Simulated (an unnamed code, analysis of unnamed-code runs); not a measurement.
# LaSF (P4/nmm), nudged elastic band: V_S hop (4.1 Å) (q = +2)

How high is the barrier when S changes place in LaSF (P4/nmm)? The case: V_S hop (4.1 Å), charge +2, in a cell of 48 host atoms with 1 S taken out.

Method: plane-wave PAW DFT, r2SCAN; nudged elastic band between two relaxed defect structures at fixed charge in a uniform background, in the unnamed code.

## Step 1: Starting point

The cell holds 47 atoms: 16 La, 15 S and 16 F. Its edges and angles: a = 8.109 Å, b = 8.109 Å, c = 13.942 Å, α = 90.0°, β = 90.0°, γ = 90.0°. It derives from LaSF (space group P4/nmm). Nearest the centre at fractional (0.750, 0.250, 0.674): S10 at 2.03 Å, La32 at 2.19 Å, La43 at 2.19 Å, F34 at 2.43 Å, S33 at 2.93 Å, S44 at 2.93 Å, La31 at 3.57 Å, La7 at 3.57 Å. The cell carries charge +2.

The cell's shortest repeat is 8.1 Å.

## Step 2: Relaxation of the start point, charge +2

The ends come first: from an unrelaxed start the top is counted from too high an energy, and the barrier comes out too low. Small random displacements break the symmetry of the ideal sites, so that the defect can distort if it gains by it. The charge of +2 is set by the electron count, and a uniform background keeps the cell neutral.

The input, qp2.start/input.yaml:

```yaml
crystal:
  lattice:
    - [8.10939414, 0.0, 0.0]
    - [0.0, 8.10939414, 0.0]
    - [0.0, 0.0, 13.94175398]
  atoms:
    - { symbol: La, position: [0.0, 0.25, 0.3850221] }
    - { symbol: La, position: [0.25, 0.0, 0.1149779] }
    - { symbol: S, position: [0.25, 0.0, 0.32582504] }
    - { symbol: S, position: [0.0, 0.25, 0.17417496] }
    - { symbol: F, position: [0.25, 0.25, 0.0] }
    - { symbol: F, position: [0.0, 0.0, 0.0] }
    - { symbol: La, position: [0.0, 0.25, 0.8850221] }
    - { symbol: La, position: [0.25, 0.0, 0.6149779] }
    - { symbol: S, position: [0.25, 0.0, 0.82582504] }
    - { symbol: S, position: [0.0, 0.25, 0.67417496] }
    - { symbol: F, position: [0.25, 0.25, 0.5] }
    - { symbol: F, position: [0.0, 0.0, 0.5] }
    - { symbol: La, position: [0.0, 0.75, 0.3850221] }
    - { symbol: La, position: [0.25, 0.5, 0.1149779] }
    - { symbol: S, position: [0.25, 0.5, 0.32582504] }
    - { symbol: S, position: [0.0, 0.75, 0.17417496] }
    - { symbol: F, position: [0.25, 0.75, 0.0] }
    - { symbol: F, position: [0.0, 0.5, 0.0] }
    - { symbol: La, position: [0.0, 0.75, 0.8850221] }
    - { symbol: La, position: [0.25, 0.5, 0.6149779] }
    - { symbol: S, position: [0.25, 0.5, 0.82582504] }
    - { symbol: S, position: [0.0, 0.75, 0.67417496] }
    - { symbol: F, position: [0.25, 0.75, 0.5] }
    - { symbol: F, position: [0.0, 0.5, 0.5] }
    - { symbol: La, position: [0.5, 0.25, 0.3850221] }
    - { symbol: La, position: [0.75, 0.0, 0.1149779] }
    - { symbol: S, position: [0.75, 0.0, 0.32582504] }
    - { symbol: S, position: [0.5, 0.25, 0.17417496] }
    - { symbol: F, position: [0.75, 0.25, 0.0] }
    - { symbol: F, position: [0.5, 0.0, 0.0] }
    - { symbol: La, position: [0.5, 0.25, 0.8850221] }
    - { symbol: La, position: [0.75, 0.0, 0.6149779] }
    - { symbol: S, position: [0.75, 0.0, 0.82582504] }
    - { symbol: F, position: [0.75, 0.25, 0.5] }
    - { symbol: F, position: [0.5, 0.0, 0.5] }
    - { symbol: La, position: [0.5, 0.75, 0.3850221] }
    - { symbol: La, position: [0.75, 0.5, 0.1149779] }
    - { symbol: S, position: [0.75, 0.5, 0.32582504] }
    - { symbol: S, position: [0.5, 0.75, 0.17417496] }
    - { symbol: F, position: [0.75, 0.75, 0.0] }
    - { symbol: F, position: [0.5, 0.5, 0.0] }
    - { symbol: La, position: [0.5, 0.75, 0.8850221] }
    - { symbol: La, position: [0.75, 0.5, 0.6149779] }
    - { symbol: S, position: [0.75, 0.5, 0.82582504] }
    - { symbol: S, position: [0.5, 0.75, 0.67417496] }
    - { symbol: F, position: [0.75, 0.75, 0.5] }
    - { symbol: F, position: [0.5, 0.5, 0.5] }
total_charge: 2
basis:
  ecutwfc: 500
  xc_grid: 2
hamiltonian:
  xc: r2scan
kpoints:
  mp_grid: { grid: [1, 1, 1] }
scf:
  occupations: { method: fixed }
  max_iter: 100
output:
  forces: true
relax:
  f_tol: 0.02
  max_steps: 70
  random_displacement: { amplitude: 0.03, seed: 1321 }
```

Started as:

```bash
dft run input.yaml --threads 8 --pin off --max-ram 14131MiB --backend cpu --events-out ev --progress --plain --runs-dir out
```

Numbers of over 12 decimals in the logs are rounded to 6 here.

What it wrote:

```text
[... repeated set-up lines and file paths are left out, and long positions are rounded to six places ...]
The last accepted step is kept in <dir> (removed where the run ends without a failure and the disk answers)
Engine: dft, aarch64-unknown-linux-gnu
Pseudopotentials: kind: paw
Pseudopotential: La, paw, valence charge 11, recommended cutoff 500 eV (meta_gga), La.paw
Pseudopotential: S, paw, valence charge 6, recommended cutoff 500 eV (meta_gga), S.paw
Pseudopotential: F, paw, valence charge 7, recommended cutoff 500 eV (meta_gga), F.paw
Functional definition: r2SCAN
  parameter k0 = 0.174
  parameter k1 = 0.065
  parameter a1 = 4.9479
  exchange = r2scan_x(k0 = k0, k1 = k1, a1 = a1)
  correlation = r2scan_c
Crystal: 47 atoms, lattice volume = 916.841 Å³
Basis set: ecut = 500 eV, 23179 PW (Γ), exchange–correlation on 120×120×216 points (8 copies of the dense FFT grid, shifted against one another)
Bands: 235, of which v1, the nominal top of the filled ones, is band 188 counted from 1 (187 counted from 0)
Symmetry: 1 space group operations
k-points: 1
Non-local potential: La, projectors of the file, l = 0: 3, l = 1: 2, l = 2: 2, l = 3: 3
Non-local potential: S, projectors of the file, l = 0: 2, l = 1: 2, l = 2: 2
Non-local potential: F, projectors of the file, l = 0: 2, l = 1: 2, l = 2: 1
PAW form: soft (Blöchl's): semilocal exchange-correlation on the pseudo side does not see the compensation charge
PAW frozen core: La, regenerated for the run's functional (the file was generated under x = pbe(κ = 0.804, μ = 0.219515), c = pbe(β = 0.066725))
PAW frozen core: S, regenerated for the run's functional (the file was generated under x = pbe(κ = 0.804, μ = 0.219515), c = pbe(β = 0.066725))
PAW frozen core: F, regenerated for the run's functional (the file was generated under x = pbe(κ = 0.804, μ = 0.219515), c = pbe(β = 0.066725))
PAW one-centre angular grid: La, 974 points (default); XC on 160 Gauss nodes
PAW one-centre angular grid: S, 302 points (default); XC on 160 Gauss nodes
PAW one-centre angular grid: F, 302 points (default); XC on 160 Gauss nodes
Initial density: superposition of atomic densities (neutral atoms scaled as one to the charged cell's electrons: chi_scale 0, normalization atom), corrected by the library's trained network
Initial wavefunctions: pseudopotential atomic-orbital guess
Functional: x = r2scan, c = r2scan; τ floored in thin density (d = 2e-4 eV/Å³)
SCF iter   1: F=—  HF=-126913.720779 eV  |F-HF|=—  |Δ(HF+E_count)|=         —  Δρ=2.17e-2  dr2=7.81e0  dr2_τ=9.65e-1  ethr=1.77e-3  ⟨swp⟩=5.0  Hψ=887  notcnv=0  defer=45
preconditioner: auto → Resta (q_TF=auto, 2.352 Å⁻¹)  ε∞=4.3  [insulator: Δε(μ)=1.883 eV  Ē_g=11.836 eV  n_scr=182 (ndim 8)  ℏωp=21.7 eV  f_vac=0.000  ε∞_Penn≈4.3]
SCF iter   2: F=—  HF=-126912.668114 eV  |F-HF|=—  |Δ(HF+E_count)|=    1.05e0  Δρ=7.58e-3  dr2=1.51e0  dr2_τ=6.82e-2  ethr=1.77e-3  ⟨swp⟩=3.0  Hψ=350  notcnv=0  defer=45
SCF iter   3: F=—  HF=-126912.450923 eV  |F-HF|=—  |Δ(HF+E_count)|=   2.17e-1  Δρ=3.42e-3  dr2=4.54e-1  dr2_τ=7.72e-3  ethr=4.02e-4  ⟨swp⟩=3.0  Hψ=414  notcnv=0  defer=45
SCF iter   4: F=—  HF=-126912.427466 eV  |F-HF|=—  |Δ(HF+E_count)|=   2.35e-2  Δρ=1.52e-3  dr2=4.07e-2  dr2_τ=1.68e-3  ethr=1.21e-4  ⟨swp⟩=4.0  Hψ=356  notcnv=0  defer=45
SCF iter   5: F=—  HF=-126912.433579 eV  |F-HF|=—  |Δ(HF+E_count)|=   6.11e-3  Δρ=5.44e-4  dr2=3.83e-3  dr2_τ=2.03e-4  ethr=1.08e-5  ⟨swp⟩=3.0  Hψ=441  notcnv=0  defer=45
SCF iter   6: F=—  HF=-126912.434249 eV  |F-HF|=—  |Δ(HF+E_count)|=   6.69e-4  Δρ=1.99e-4  dr2=4.80e-4  dr2_τ=2.52e-5  ethr=1.02e-6  ⟨swp⟩=2.0  Hψ=384  notcnv=0  defer=45
SCF iter   7: F=—  HF=-126912.434262 eV  |F-HF|=—  |Δ(HF+E_count)|=   1.34e-5  Δρ=1.52e-4  dr2=1.34e-4  dr2_τ=1.18e-5  ethr=1.28e-7  ⟨swp⟩=2.0  Hψ=367  notcnv=0  defer=45
SCF iter   8: F=—  HF=-126912.434244 eV  |F-HF|=—  |Δ(HF+E_count)|=   1.82e-5  Δρ=4.42e-5  dr2=1.26e-5  dr2_τ=1.10e-6  ethr=3.57e-8  ⟨swp⟩=2.0  Hψ=367  notcnv=0  defer=45
SCF iter   9: F=-126912.434246 eV  HF=-126912.434246 eV  |F-HF|=1.63e-7  |Δ(HF+E_count)|=   1.48e-6  Δρ=7.52e-6  dr2=6.43e-7  dr2_τ=4.17e-8  ethr=2.66e-9  ⟨swp⟩=4.0  Hψ=785  notcnv=0
SCF 1 converged in 9 iterations: F = -126912.434246 eV  dr2 = 6.43e-7
  greatest PAW one-centre occupation: 0.967 electrons in one spin orbital (limit 2), on the La atom at site 41 (counted from 0), in its partial waves of l = 0
relax step   1: F+E_penalty+E_count = -126912.43424567 eV  Δ(F+E_penalty+E_count) = +0.000e0 eV  max|allowed force component| = 2.010e0 eV/Å  Δτ_max = 0.0000 Å  (9 SCF iters, dr2 threshold 1.00e-5 eV, accepted)
[... the SCF cycles and remarks between the steps are left out from here to the last step ...]
relax step   2: F+E_penalty+E_count = -126913.75940736 eV  Δ(F+E_penalty+E_count) = -1.325e0 eV  max|allowed force component| = 1.068e0 eV/Å  Δτ_max = 0.1992 Å  (7 SCF iters, dr2 threshold 1.00e-4 eV, accepted)
relax step   3: F+E_penalty+E_count = -126914.18032652 eV  Δ(F+E_penalty+E_count) = -4.209e-1 eV  max|allowed force component| = 3.397e-1 eV/Å  Δτ_max = 0.0655 Å  (6 SCF iters, dr2 threshold 7.13e-5 eV, accepted)
relax step   4: F+E_penalty+E_count = -126914.10856261 eV  Δ(F+E_penalty+E_count) = +7.176e-2 eV  max|allowed force component| = 5.043e-1 eV/Å  Δτ_max = 0.1839 Å  (7 SCF iters, dr2 threshold 1.17e-5 eV, rejected (line search))
relax step   5: F+E_penalty+E_count = -126914.27401068 eV  Δ(F+E_penalty+E_count) = -9.368e-2 eV  max|allowed force component| = 1.209e-1 eV/Å  Δτ_max = 0.0920 Å  (9 SCF iters, accepted)
relax step   6: F+E_penalty+E_count = -126914.28821951 eV  Δ(F+E_penalty+E_count) = -1.421e-2 eV  max|allowed force component| = 5.041e-2 eV/Å  Δτ_max = 0.0395 Å  (6 SCF iters, dr2 threshold 1.48e-6 eV, accepted)
SCF iter   1: F=—  HF=-126914.286211 eV  |F-HF|=—  |Δ(HF+E_count)|=         —  Δρ=5.62e-4  dr2=2.76e-3  dr2_τ=1.59e-2  ethr=4.74e-6  ⟨swp⟩=3.0  Hψ=435  notcnv=0  defer=45
SCF iter   2: F=—  HF=-126914.288831 eV  |F-HF|=—  |Δ(HF+E_count)|=   2.62e-3  Δρ=2.19e-4  dr2=4.21e-4  dr2_τ=3.06e-5  ethr=7.33e-7  ⟨swp⟩=2.0  Hψ=426  notcnv=0  defer=45
SCF iter   3: F=—  HF=-126914.288744 eV  |F-HF|=—  |Δ(HF+E_count)|=   8.71e-5  Δρ=5.76e-5  dr2=2.04e-5  dr2_τ=1.81e-6  ethr=1.12e-7  ⟨swp⟩=2.0  Hψ=360  notcnv=0  defer=45
SCF iter   4: F=—  HF=-126914.289062 eV  |F-HF|=—  |Δ(HF+E_count)|=   3.18e-4  Δρ=2.57e-5  dr2=4.70e-6  dr2_τ=4.72e-7  ethr=5.41e-9  ⟨swp⟩=3.0  Hψ=372  notcnv=0  defer=43
SCF iter   5: F=—  HF=-126914.289061 eV  |F-HF|=—  |Δ(HF+E_count)|=   7.67e-7  Δρ=6.62e-6  dr2=3.60e-7  dr2_τ=2.67e-8  ethr=1.25e-9  ⟨swp⟩=3.0  Hψ=369  notcnv=0  defer=43
SCF iter   6: F=-126914.289061 eV  HF=-126914.289061 eV  |F-HF|=1.33e-8  |Δ(HF+E_count)|=   8.38e-8  Δρ=2.16e-6  dr2=6.21e-8  dr2_τ=3.51e-9  ethr=2.66e-11  ⟨swp⟩=4.0  Hψ=802  notcnv=0
SCF 7 converged in 6 iterations: F = -126914.289061 eV  dr2 = 6.21e-8
relax step   7: F+E_penalty+E_count = -126914.28906133 eV  Δ(F+E_penalty+E_count) = -8.418e-4 eV  max|allowed force component| = 1.195e-2 eV/Å  Δτ_max = 0.0099 Å  (6 SCF iters, accepted)
SCF converged after 6 iterations
the last check of whether an eigenvalue changes by more than its tolerance under the output density was not made (final_scf_spared)
Free energy (F): -126914.289061 eV
Harris-Foulkes:  -126914.289061 eV  (|F-HF|=1.33e-8)
Internal energy: -126914.289061 eV  (E = F + TS)
E sigma→0 (E₀):  -126914.289061 eV
Fermi energy:    8.775478 eV
--- Per-component energies (eV) ---
  E_band       = -985.822204
  E_kinetic    = 7978.606091
  E_local      = -17776.241096  (includes V_loc(G=0)·N_el)
  E_nonlocal   = 3095.409837
  E_hartree    = 6717.828260
  E_xc         = -4767.402909
  E_vxc        = -5844.453476  (∫ρ·V_xc dr)
  E_paw        = -99398.680551  (= ΣΔE_a)
  E_vpaw       = -2202.037476  (= ΣTr[D̂ρ^β])
  E_aug_tail   = 0.016470  (compensation charges beyond the density's cutoff)
  E_vtau       = 327.222796  (kinetic-family band-sum trace: ∫τ·v_τ [+ j·A + Jᵃ·Aᵃ] dr)
  E_ewald      = -22762.772595
  E_core_change = -1.052567  (= ΣΔE_core)
  E_smearing   = -0.000000  (= −TS)
  E_closure    = -0.000000  (closes the sum)
  E_deformation_potential = 34.945585  (in the stress; not in F)
  Σ components = -126914.289061   (vs F -126914.289061, Δ=0.00e0)
--- Forces (eV/Å), atoms counted from 1 ---
  atom   1  La     0.00006837    -0.00107740    -0.01009031
  atom   2  La    -0.00000790    -0.00020973    -0.00085093
  [... 4 atoms left out ...]
  atom   7  La     0.00039880     0.00074392     0.00060915
  [... 2 atoms left out ...]
  atom  10  S      0.00020495    -0.00034687    -0.00067829
  [... 1 atom left out ...]
  atom  12  F     -0.00022482    -0.00052178     0.00534587
  [... 11 atoms left out ...]
  atom  24  F      0.00018607     0.00051391     0.00502745
  [... 6 atoms left out ...]
  atom  31  La     0.00002092     0.00044174    -0.00181240
  atom  32  La    -0.00599125     0.00585219     0.00256026
  atom  33  S     -0.00226817     0.00224799    -0.00130493
  atom  34  F      0.00827635     0.00008372    -0.00003429
  [... 8 atoms left out ...]
  atom  43  La    -0.00529762    -0.00509141     0.00263718
  atom  44  S     -0.00219231    -0.00192288    -0.00190817
  [... 3 atoms left out ...]
  max |Σ_I F_I| component: 1.14e-2 eV/Å
--- Relaxed structure (7 steps of the walk, 6 accepted, 0 SCFs on fresh bases) ---
  F+E_penalty+E_count = -126914.28906133 eV   max|allowed force component| = 1.195e-2 eV/Å
  atoms:
    - { symbol: La, position: [-0.000144, 0.250135, 0.384228] }
    - { symbol: La, position: [0.249404, -0.000334, 0.115225] }
    [... 4 atoms left out ...]
    - { symbol: La, position: [-0.000150, 0.250120, 0.881426] }
    [... 2 atoms left out ...]
    - { symbol: S, position: [-0.000149, 0.250134, 0.670388] }
    [... 1 atom left out ...]
    - { symbol: F, position: [-0.000131, -0.002495, 0.498712] }
    [... 11 atoms left out ...]
    - { symbol: F, position: [-0.000141, 0.502719, 0.498719] }
    [... 6 atoms left out ...]
    - { symbol: La, position: [0.499854, 0.250114, 0.901040] }
    - { symbol: La, position: [0.758756, -0.008801, 0.610706] }
    - { symbol: S, position: [0.738397, 0.011586, 0.818685] }
    - { symbol: F, position: [0.732622, 0.250107, 0.514174] }
    [... 8 atoms left out ...]
    - { symbol: La, position: [0.758738, 0.509018, 0.610713] }
    - { symbol: S, position: [0.738378, 0.488643, 0.818689] }
    [... 3 atoms left out ...]
```

It took 1.7 min on 8 threads of Arm Neoverse N1, shared host; peak memory 1.4 GiB.

Relaxation path:

```
step  energy less that of the first step (eV)  largest force component (eV/Å)
   1                                   0.0000                          2.0096
   2                                  -1.3252                          1.0680
   3                                  -1.7461                          0.3397
   4                                  -1.6743                          0.5043
   5                                  -1.8398                          0.1209
   6                                  -1.8540                          0.0504
   7                                  -1.8548                          0.0119
```

Relaxation step 4 was tried and not accepted.

The atoms that moved most (Å, from the sites as typed, ahead of the random displacement, the mean shift of all atoms taken out):

```
atom      dx      dy      dz  length
 F11   0.140   0.000   0.202   0.246
 F34  -0.140   0.000   0.202   0.245
 F47   0.000  -0.134   0.198   0.239
 F35   0.000   0.134   0.197   0.238
La31   0.000   0.000   0.227   0.227
 S44  -0.093  -0.093  -0.095   0.163
 S21   0.093  -0.093  -0.095   0.163
  S9   0.093   0.093  -0.095   0.163
```

Neighbours of S10 at the end:

```
atom  distance (Å)
 La7         2.942
La43         2.987
La20         2.987
La32         2.987
 La8         2.988
 F34         3.072
 F11         3.073
 F24         3.150
 F12         3.151
```

Read from the output:

```yaml
free_energy: -126914.2891 eV
largest_move_from_the_ideal_geometry_of_this_structure_a_common_shift_of_the_far_atoms_taken_out: 0.2512 Å
```

The relaxation gained 1.855 eV and ended with a largest force component of 0.012 eV/Å.

## Step 3: Relaxation of the end point, charge +2

The end point is relaxed in the same cell and settings, so that the two energies compare.

The input, qp2.end/input.yaml:

```yaml
crystal:
  lattice:
    - [8.10939414, 0.0, 0.0]
    - [0.0, 8.10939414, 0.0]
    - [0.0, 0.0, 13.94175398]
  atoms:
    - { symbol: La, position: [0.0, 0.25, 0.3850221] }
    - { symbol: La, position: [0.25, 0.0, 0.1149779] }
[... 4 atom lines left out ...]
    - { symbol: La, position: [0.0, 0.25, 0.8850221] }
[... 2 atom lines left out ...]
    - { symbol: S, position: [-0.5, 0.25, 0.67436] }
[... 1 atom line left out ...]
    - { symbol: F, position: [0.0, 0.0, 0.5] }
[... 11 atom lines left out ...]
    - { symbol: F, position: [0.0, 0.5, 0.5] }
[... 6 atom lines left out ...]
    - { symbol: La, position: [0.5, 0.25, 0.8850221] }
    - { symbol: La, position: [0.75, 0.0, 0.6149779] }
    - { symbol: S, position: [0.75, 0.0, 0.82582504] }
    - { symbol: F, position: [0.75, 0.25, 0.5] }
    - { symbol: F, position: [0.5, 0.0, 0.5] }
[... 7 atom lines left out ...]
    - { symbol: La, position: [0.75, 0.5, 0.6149779] }
    - { symbol: S, position: [0.75, 0.5, 0.82582504] }
[... 2 atom lines left out ...]
    - { symbol: F, position: [0.5, 0.5, 0.5] }
total_charge: 2
basis:
  ecutwfc: 500
  xc_grid: 2
hamiltonian:
  xc: r2scan
kpoints:
  mp_grid: { grid: [1, 1, 1] }
scf:
  occupations: { method: fixed }
  max_iter: 100
output:
  forces: true
relax:
  f_tol: 0.02
  max_steps: 70
  random_displacement: { amplitude: 0.03, seed: 1321 }
```

What it wrote:

```text
[...]
Crystal: 47 atoms, lattice volume = 916.841 Å³
Basis set: ecut = 500 eV, 23179 PW (Γ), exchange–correlation on 120×120×216 points (8 copies of the dense FFT grid, shifted against one another)
Bands: 235, of which v1, the nominal top of the filled ones, is band 188 counted from 1 (187 counted from 0)
Symmetry: 1 space group operations
k-points: 1
[...]
SCF iter   1: F=—  HF=-126913.767231 eV  |F-HF|=—  |Δ(HF+E_count)|=         —  Δρ=2.16e-2  dr2=7.60e0  dr2_τ=9.63e-1  ethr=1.77e-3  ⟨swp⟩=5.0  Hψ=887  notcnv=0  defer=45
[...]
SCF iter   9: F=-126912.542612 eV  HF=-126912.542612 eV  |F-HF|=1.51e-7  |Δ(HF+E_count)|=   2.77e-7  Δρ=8.18e-6  dr2=7.20e-7  dr2_τ=4.56e-8  ethr=2.66e-9  ⟨swp⟩=4.0  Hψ=785  notcnv=0
SCF 1 converged in 9 iterations: F = -126912.542612 eV  dr2 = 7.20e-7
[...]
[... 3 atoms left out ...]
  max |Σ_I F_I| component: 1.10e-2 eV/Å
--- Relaxed structure (8 steps of the walk, 7 accepted, 0 SCFs on fresh bases) ---
  F+E_penalty+E_count = -126914.28901954 eV   max|allowed force component| = 1.144e-2 eV/Å
  atoms:
    - { symbol: La, position: [-0.000151, 0.250116, 0.384550] }
    - { symbol: La, position: [0.250340, -0.000347, 0.115294] }
    [... 4 atoms left out ...]
    - { symbol: La, position: [-0.000125, 0.250120, 0.901187] }
    [... 2 atoms left out ...]
    - { symbol: S, position: [-0.500135, 0.250113, 0.670369] }
    [... 1 atom left out ...]
    - { symbol: F, position: [-0.000147, 0.016467, 0.513865] }
    [... 11 atoms left out ...]
    - { symbol: F, position: [-0.000139, 0.483809, 0.513831] }
    [... 6 atoms left out ...]
    - { symbol: La, position: [0.499863, 0.250106, 0.881541] }
    - { symbol: La, position: [0.741053, -0.008723, 0.610705] }
    - { symbol: S, position: [0.761372, 0.011634, 0.818686] }
    - { symbol: F, position: [0.767151, 0.250132, 0.514200] }
    [... 8 atoms left out ...]
    - { symbol: La, position: [0.741050, 0.508959, 0.610721] }
    - { symbol: S, position: [0.761341, 0.488631, 0.818703] }
    [... 3 atoms left out ...]
[key lines of the parts left out:]
SCF converged after 2 iterations
Free energy (F): -126914.289020 eV
Fermi energy:    8.774811 eV
```

Elapsed: 1.9 min, on 8 threads; peak memory 1.4 GiB; 8.6 min of CPU time.

The steps of the relaxation:

```
step  energy less that of the first step (eV)  largest force component (eV/Å)
   1                                   0.0000                          2.1373
   2                                  -1.1261                          1.2296
   3                                  -1.6337                          0.3504
   4                                  -1.7135                          0.1692
   5                                  -1.6266                          0.5635
   6                                  -1.7452                          0.0767
   7                                  -1.7464                          0.0115
   8                                  -1.7464                          0.0114
```

Relaxation step 5 was tried and not accepted.

The atoms that moved most (Å, from the sites as typed, ahead of the random displacement, the mean shift of all atoms taken out):

```
atom      dx      dy      dz  length
 F34   0.140   0.000   0.202   0.246
 F11  -0.140   0.000   0.202   0.246
 F12   0.000   0.133   0.197   0.238
 F24   0.000  -0.132   0.197   0.237
 La7   0.000   0.000   0.230   0.230
  S9  -0.094   0.094  -0.096   0.163
 S21  -0.093  -0.093  -0.095   0.163
 S33   0.093   0.093  -0.095   0.163
```

Neighbours of S10 at the end:

```
atom  distance (Å)
La31         2.944
La43         2.987
La32         2.987
 La8         2.987
La20         2.987
 F34         3.072
 F11         3.072
 F47         3.151
 F35         3.151
```

This step gave:

```yaml
free_energy: -126914.2890 eV
largest_move_from_the_ideal_geometry_of_this_structure_a_common_shift_of_the_far_atoms_taken_out: 0.2512 Å
```

The relaxation gained 1.746 eV and ended with a largest force component of 0.012 eV/Å. The end lies within 1 meV of the start.

(Continued in part 2 of 3.)

[Logs are printed without paths, hosts, clocks, repeated set-up lines and the standing remarks that a program may print on its own settings, such as how far it seeks lower states.]

[Hosts, paths, dates, database ids (printed as entryN), source tags and the programs' standing remarks are cut or masked in the printed files.]
